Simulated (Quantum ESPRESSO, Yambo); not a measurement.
Diamond (Fd-3m, 2 atoms a cell), treated twice.

```xyz
2
Lattice="0.0000 1.7834 1.7834 1.7834 0.0000 1.7834 1.7834 1.7834 0.0000" Properties=species:S:1:pos:R:3 pbc="T T T"
C     0.0000    0.0000    0.0000
C     0.8917    0.8917    0.8917
```

The cell and positions come from the Crystallography Open Database and are kept as given unless a step says otherwise.

The first (Yambo, G0W0 on PBE, norm-conserving files, 8×8×8 mesh, 33 bands, screening to 142.9 eV, Godby-Needs plasmon pole) moved the gap on the mesh from 4.19 eV to 5.39 eV.

Q: What gap does the second give (Yambo, one-shot Hartree-Fock on PBE, norm-conserving files, 8×8×8 mesh, 33 bands, static)?

11.81 eV, that is +6.42 eV from the first. Without screening, exchange opens the gap far too much.

Wall times in the study that this comes from, which may hold more runs than are used here (C, 2 atoms, cutoff 74 Ry), all on 4 MPI ranks of Arm Neoverse V1, shared host:

| program | run | level | k-mesh | bands | wall time |
| --- | --- | --- | --- | --- | --- |
| Quantum ESPRESSO's pw.x | SCF | PBE | 10×10×10 | – | 2.1 s |
| Quantum ESPRESSO's pw.x | states at fixed density | PBE | 8×8×8 | 76 | 4.2 s |

Each time is that of one step. Some steps read the files of earlier runs, which need not all be listed here.

[Paths, hosts, dates, memory and timing lines, banners, echoed tables and standing remarks are left out of the program output.]

[Logs are printed without paths, hosts, clocks, repeated set-up lines and the standing remarks that a program may print on its own settings, such as how far it seeks lower states.]

[Runs of the session that timed out or met a known fault of the program may be left out.]

[Hosts, paths, dates, database ids (printed as entryN), source tags and the programs' standing remarks are cut or masked in the printed files.]

[This study's Quantum ESPRESSO runs used version 7.5.]
